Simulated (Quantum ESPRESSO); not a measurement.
**Band extrema and thermoelectric coefficients of CdBr2**

How do electrons and holes move in CdBr2? Find the band edges, their curvature and the transport coefficients against doping.

Calculated with Quantum ESPRESSO 7.5; DFT LDA, scalar-relativistic, plane waves, GBRV ultrasoft pseudopotentials.

The database entry behind the starting cell has ideal inner coordinates that were not refined, so it need not match the best structure at ambient conditions.

**1. The starting structure**

Symmetry: R-3m, No. 166, trigonal system. Conventional cell: a = 3.950 Å, b = 3.950 Å, c = 18.670 Å, α = 90.00°, β = 90.00°, γ = 120.00°. Cd has 6 Br at 2.76 Å nearest. Nearest to Br lie 3 Cd at 2.76 Å. Farther neighbours and most contacts between anions are not listed.

**2. A first look on a coarse mesh**

A coarse mesh with broad smearing shows cheaply whether there is a gap and how far the cell is from rest. The later settings follow from it.

Input file probe.in:

```
&CONTROL
  calculation = 'scf'
  prefix      = 'x'
  outdir      = './tmp'
  pseudo_dir  = './pseudo'
  tprnfor     = .true.
  tstress     = .true.
  verbosity   = 'high'
/
&SYSTEM
  ibrav       = 0
  nat         = 3
  ntyp        = 2
  ecutwfc     = 40.0
  ecutrho     = 240.0
  occupations = 'smearing'
  smearing    = 'gaussian'
  degauss     = 0.01
/
&ELECTRONS
  conv_thr         = 1.0d-07
  mixing_beta      = 0.7
  electron_maxstep = 100
/
ATOMIC_SPECIES
 Cd    112.4140  Cd.upf
 Br     79.9040  Br.upf
CELL_PARAMETERS angstrom
     1.975000142    1.140266864    6.223333000
    -1.975000142    1.140266864    6.223333000
     0.000000000   -2.280533727    6.223333000
ATOMIC_POSITIONS crystal
 Cd     0.000000000   0.000000000   0.000000000
 Br     0.250000000   0.250000000   0.250000000
 Br     0.750000000   0.750000000   0.750000000
K_POINTS automatic
 6 6 6 0 0 0
```

Started as:

```console
$ OMP_NUM_THREADS=1 mpirun -n 4 pw.x -nk 4 -in probe.in > probe.out
```

The log of the run:

```text
Program PWSCF v.7.5

     This program is part of the open-source Quantum ESPRESSO suite
     for quantum simulation of materials; please cite
         "P. Giannozzi et al., J. Phys.:Condens. Matter 21 395502 (2009);
         "P. Giannozzi et al., J. Phys.:Condens. Matter 29 465901 (2017);
         "P. Giannozzi et al., J. Chem. Phys. 152 154105 (2020);
     in publications or presentations arising from this work. More details at

     Message from routine setup:
     using ibrav=0 with symmetry is DISCOURAGED, use correct ibrav instead

     G-vector sticks info
     --------------------
     sticks:   dense  smooth     PW     G-vecs:    dense   smooth      PW
     Sum        1705    1131    363                35697    19337    3519

     Using Slab Decomposition

     bravais-lattice index     =            0
     lattice parameter (alat)  =      12.5252  a.u.
     unit-cell volume          =     567.4721 (a.u.)^3
     number of atoms/cell      =            3
     number of atomic types    =            2
     number of electrons       =        26.00
     number of Kohn-Sham states=           17
     kinetic-energy cutoff     =      40.0000  Ry
     charge density cutoff     =     240.0000  Ry
     scf convergence threshold =      1.0E-07
     mixing beta               =       0.7000
     number of iterations used =            8  plain     mixing
     Exchange-correlation=  SLA  PZ   NOGX NOGC
                           (   1   1   0   0   0   0   0)

     celldm(1)=  12.525151  celldm(2)=   0.000000  celldm(3)=   0.000000
     celldm(4)=   0.000000  celldm(5)=   0.000000  celldm(6)=   0.000000

     crystal axes: (cart. coord. in units of alat)
               a(1) = (   0.297977   0.172037   0.938942 )
               a(2) = (  -0.297977   0.172037   0.938942 )
               a(3) = (   0.000000  -0.344074   0.938942 )

     reciprocal axes: (cart. coord. in units 2 pi/alat)
               b(1) = (  1.677981  0.968783  0.355009 )
               b(2) = ( -1.677981  0.968783  0.355009 )
               b(3) = (  0.000000 -1.937565  0.355009 )

     PseudoPot. # 1 for Cd read from file:
     ./pseudo/Cd.upf
     Pseudo is Ultrasoft + core correction, Zval = 12.0
     Using radial grid of  889 points,  6 beta functions with:
                l(1) =   0
                l(2) =   0
                l(3) =   1
                l(4) =   1
                l(5) =   2
                l(6) =   2
     Q(r) pseudized with  6 coefficients,  rinner =    1.000   1.000   1.000
                                                       1.000   1.000

     PseudoPot. # 2 for Br read from file:
     ./pseudo/Br.upf
     Pseudo is Ultrasoft + core correction, Zval =  7.0
     Using radial grid of  879 points,  6 beta functions with:
                l(1) =   0
                l(2) =   0
                l(3) =   1
                l(4) =   1
                l(5) =   2
                l(6) =   2
     Q(r) pseudized with  8 coefficients,  rinner =    1.100   1.100   1.100
                                                       1.100   1.100

     atomic species   valence    mass     pseudopotential
     Cd               12.00   112.41400     Cd( 1.00)
     Br                7.00    79.90400     Br( 1.00)

     12 Sym. Ops., with inversion, found

                                    s                        frac. trans.

      isym =  1     identity

 cryst.   s( 1) = (     1          0          0      )
                  (     0          1          0      )
                  (     0          0          1      )

 cart.    s( 1) = (  1.0000000  0.0000000  0.0000000 )
                  ( -0.0000000  1.0000000 -0.0000000 )
                  (  0.0000000  0.0000000  1.0000000 )

      isym =  2     180 deg rotation - cart. axis [1,0,0]

 cryst.   s( 2) = (     0         -1          0      )
                  (    -1          0          0      )
                  (     0          0         -1      )

 cart.    s( 2) = (  1.0000000 -0.0000000 -0.0000000 )
                  (  0.0000000 -1.0000000  0.0000000 )
                  (  0.0000000 -0.0000000 -1.0000000 )

      isym =  3     120 deg rotation - cryst. axis [0,0,1]

 cryst.   s( 3) = (     0          1          0      )
                  (     0          0          1      )
                  (     1          0          0      )

 cart.    s( 3) = ( -0.5000000 -0.8660254  0.0000000 )
                  (  0.8660254 -0.5000000  0.0000000 )
                  (  0.0000000 -0.0000000  1.0000000 )

      isym =  4     120 deg rotation - cryst. axis [0,0,-1]

 cryst.   s( 4) = (     0          0          1      )
                  (     1          0          0      )
                  (     0          1          0      )

 cart.    s( 4) = ( -0.5000000  0.8660254 -0.0000000 )
                  ( -0.8660254 -0.5000000  0.0000000 )
                  ( -0.0000000  0.0000000  1.0000000 )

      isym =  5     180 deg rotation - cryst. axis [0,1,0]

 cryst.   s( 5) = (    -1          0          0      )
[...]
cart.    s( 5) = ( -0.5000000 -0.8660254  0.0000000 )
[...]
isym =  6     180 deg rotation - cryst. axis [1,1,0]

 cryst.   s( 6) = (     0          0         -1      )
[...]
cart.    s( 6) = ( -0.5000000  0.8660254 -0.0000000 )
[...]
isym =  7     inversion

 cryst.   s( 7) = (    -1          0          0      )
[...]
cart.    s( 7) = ( -1.0000000 -0.0000000 -0.0000000 )
[...]
isym =  8     inv. 180 deg rotation - cart. axis [1,0,0]

 cryst.   s( 8) = (     0          1          0      )
[...]
cart.    s( 8) = ( -1.0000000  0.0000000  0.0000000 )
[...]
isym =  9     inv. 120 deg rotation - cryst. axis [0,0,1]

 cryst.   s( 9) = (     0         -1          0      )
[...]
cart.    s( 9) = (  0.5000000  0.8660254 -0.0000000 )
[...]
isym = 10     inv. 120 deg rotation - cryst. axis [0,0,-1]

 cryst.   s(10) = (     0          0         -1      )
[...]
cart.    s(10) = (  0.5000000 -0.8660254  0.0000000 )
[...]
isym = 11     inv. 180 deg rotation - cryst. axis [0,1,0]

 cryst.   s(11) = (     1          0          0      )
                  (     0          0          1      )
                  (     0          1          0      )

 cart.    s(11) = (  0.5000000  0.8660254 -0.0000000 )
                  (  0.8660254 -0.5000000  0.0000000 )
                  (  0.0000000  0.0000000  1.0000000 )

[...]
occupation numbers
[...]
k = 0.0000 1.2917-0.0592 (  2430 PWs)   bands (ev):

[...]
occupation numbers
[...]
k = 0.0000 0.9688-0.0000 (  2414 PWs)   bands (ev):

[...]
k = 0.0000 0.6459 0.0592 (  2425 PWs)   bands (ev):

[...]
k =-0.2797-0.1615 0.2958 (  2439 PWs)   bands (ev):

[...]
k =-0.2797 1.4532-0.0000 (  2431 PWs)   bands (ev):

[...]
k =-0.2797 1.1302 0.0592 (  2416 PWs)   bands (ev):

[...]
k =-0.2797 0.8073 0.1183 (  2414 PWs)   bands (ev):

[...]
k = 1.1187 0.6459-0.2958 (  2438 PWs)   bands (ev):

[...]
k = 1.1187 0.3229-0.2367 (  2419 PWs)   bands (ev):

[...]
k = 1.1187-0.0000-0.1775 (  2408 PWs)   bands (ev):

[...]
occupation numbers
[...]
k = 0.8390 0.4844-0.1775 (  2409 PWs)   bands (ev):

[...]
occupation numbers
[...]
k = 0.0000-0.0000 0.3550 (  2418 PWs)   bands (ev):

[...]
occupation numbers
[...]
k = 0.0000 1.6146 0.0592 (  2426 PWs)   bands (ev):

[...]
occupation numbers
[...]
k = 0.0000 1.2917 0.1183 (  2430 PWs)   bands (ev):

[...]
11.6184

     occupation numbers
[...]
0.0000

          k = 1.3983 0.8073-0.2367 (  2428 PWs)   bands (ev):

[...]
11.9315

     occupation numbers
[...]
0.0000

          k = 1.3983 0.4844-0.1775 (  2428 PWs)   bands (ev):

   -10.0546  -9.9400  -3.3989  -3.3463  -3.2011  -3.1840  -3.1110  -0.0376
     1.3837   2.1084   2.5517   2.7846   3.2401   7.6795  10.3699  10.8660
    11.3675

     occupation numbers
     1.0000   1.0000   1.0000   1.0000   1.0000   1.0000   1.0000   1.0000
     1.0000   1.0000   1.0000   1.0000   1.0000   0.0000   0.0000   0.0000
     0.0000

          k =-0.0000 0.0000-0.5325 (  2412 PWs)   bands (ev):

   -10.3221 -10.0390  -3.4771  -3.4771  -3.3085  -3.1432  -3.1432   0.5363
     1.9179   2.8995   2.8995   3.5282   3.5282   7.5266   8.6184  11.6165
    11.6165

     occupation numbers
     1.0000   1.0000   1.0000   1.0000   1.0000   1.0000   1.0000   1.0000
     1.0000   1.0000   1.0000   1.0000   1.0000   0.0000   0.0000   0.0000
     0.0000

     the Fermi energy is     4.2217 ev

!    total energy              =    -207.81686946 Ry
     estimated scf accuracy    <          7.5E-09 Ry
     smearing contrib. (-TS)   =      -0.00000000 Ry
     internal energy E=F+TS    =    -207.81686946 Ry

     The total energy is F=E-TS. E is the sum of the following terms:
     one-electron contribution =     -57.52945389 Ry
     hartree contribution      =      45.55379590 Ry
     xc contribution           =     -90.66881215 Ry
     ewald contribution        =    -105.17239933 Ry

     convergence has been achieved in   7 iterations

     negative rho (up, down):  2.112E-02 0.000E+00

     Forces acting on atoms (cartesian axes, Ry/au):

     atom    1 type  1   force =     0.00000000    0.00000000   -0.00000000
     atom    2 type  2   force =    -0.00000000    0.00000000    0.00457227
     atom    3 type  2   force =    -0.00000000   -0.00000000   -0.00457227
     The non-local contrib.  to forces
     atom    1 type  1   force =     0.00000000    0.00000000   -0.00000000
     atom    2 type  2   force =     0.00000000    0.00000000   -0.00715108
     atom    3 type  2   force =     0.00000000   -0.00000000    0.00715108
     The ionic contribution  to forces
     atom    1 type  1   force =     0.00000000    0.00000000    0.00000000
     atom    2 type  2   force =     0.00000000    0.00000000   -7.81772013
     atom    3 type  2   force =     0.00000000   -0.00000000    7.81772013
     The local contribution  to forces
     atom    1 type  1   force =    -0.00000000   -0.00000000   -0.00000000
     atom    2 type  2   force =     0.00000000   -0.00000000    7.84110632
     atom    3 type  2   force =    -0.00000000    0.00000000   -7.84110632
     The core correction contribution to forces
     atom    1 type  1   force =    -0.00000000    0.00000000   -0.00000000
     atom    2 type  2   force =    -0.00000000    0.00000000   -0.01171593
     atom    3 type  2   force =     0.00000000   -0.00000000    0.01171593
     The Hubbard contrib.    to forces
     atom    1 type  1   force =     0.00000000    0.00000000    0.00000000
     atom    2 type  2   force =     0.00000000    0.00000000    0.00000000
     atom    3 type  2   force =     0.00000000    0.00000000    0.00000000
     The SCF correction term to forces
     atom    1 type  1   force =     0.00000000    0.00000000   -0.00000000
     atom    2 type  2   force =     0.00000000    0.00000000    0.00005309
     atom    3 type  2   force =    -0.00000000   -0.00000000   -0.00005309

     Total force =     0.006466     Total SCF correction =     0.000075

     Computing stress (Cartesian axis) and pressure

     negative rho (up, down):  2.112E-02 0.000E+00
          total   stress  (Ry/bohr**3)                   (kbar)     P=      -12.47
  -0.00008472   0.00000000   0.00000000          -12.46        0.00        0.00
  -0.00000000  -0.00008472   0.00000000           -0.00      -12.46        0.00
   0.00000000   0.00000000  -0.00008493            0.00        0.00      -12.49

     kinetic stress (kbar)   7864.79      0.00      0.00
                                0.00   7864.79     -0.00
                                0.00     -0.00   7911.71

     local   stress (kbar)  -2203.19     -0.00     -0.00
                               -0.00  -2203.19     -0.00
                               -0.00     -0.00  13673.14

     nonloc. stress (kbar)  -2654.55      0.00     -0.00
                               -0.00  -2654.55      0.00
                                0.00      0.00  -2666.57

     hartree stress (kbar)   6295.63      0.00     -0.00
                                0.00   6295.63      0.00
                               -0.00      0.00   -782.40

     exc-cor stress (kbar)  13863.22      0.00      0.00
                                0.00  13863.22      0.00
                                0.00      0.00  13863.22

     corecor stress (kbar) -17034.37     -0.00      0.00
                               -0.00 -17034.37     -0.00
                                0.00     -0.00 -17035.88

     ewald   stress (kbar)  -6144.00      0.00     -0.00
                                0.00  -6144.00     -0.00
                               -0.00     -0.00 -14975.71

     hubbard stress (kbar)      0.00      0.00      0.00
                                0.00      0.00      0.00
                                0.00      0.00      0.00

     DFT-D   stress (kbar)      0.00      0.00      0.00
[...]
XDM     stress (kbar)      0.00      0.00      0.00
[...]
dft-nl  stress (kbar)      0.00      0.00      0.00
                                0.00      0.00      0.00
                                0.00      0.00      0.00

     TS-vdW  stress (kbar)      0.00      0.00      0.00
                                0.00      0.00      0.00
                                0.00      0.00      0.00

     MDB     stress (kbar)      0.00      0.00      0.00
                                0.00      0.00      0.00
                                0.00      0.00      0.00

     3D-RISM stress (kbar)      0.00      0.00      0.00
                                0.00      0.00      0.00
                                0.00      0.00      0.00

     Writing all to output data dir ./tmp/x.save/ :
     XML data file, charge density, pseudopotentials, collected wavefunctions

   JOB DONE.
```

Run time: 12 s. Hardware: 4 MPI ranks of Intel Xeon Platinum 8488C (Sapphire Rapids), shared host; peak memory 0.1 GiB; 48 s of CPU time.

This step gave:

```yaml
free_energy: -2827.4926 eV
energy_per_atom: -942.4975 eV
volume_per_atom: 28.03 Å³
pressure: -1.247 GPa
gap_on_the_ground_state_mesh: 2.533 eV
```

Force by atom:

```tsv
atom	x (eV/Å)	y (eV/Å)	z (eV/Å)	size
Cd1	0.000	0.000	0.000	0.000
Br2	0.000	0.000	0.118	0.118
Br3	0.000	0.000	-0.118	0.118
```

The cell starts stretched (-1.2 GPa), and the mesh shows a gap of 2.53 eV.

(Continued in part 2 of 6.)

[Launcher and loader lines and one remark on files are left out of these logs.]

[Logs are printed without paths, hosts, clocks, repeated set-up lines and the standing remarks that a program may print on its own settings, such as how far it seeks lower states.]

[Hosts, paths, dates, database ids (printed as entryN), source tags and the programs' standing remarks are cut or masked in the printed files.]
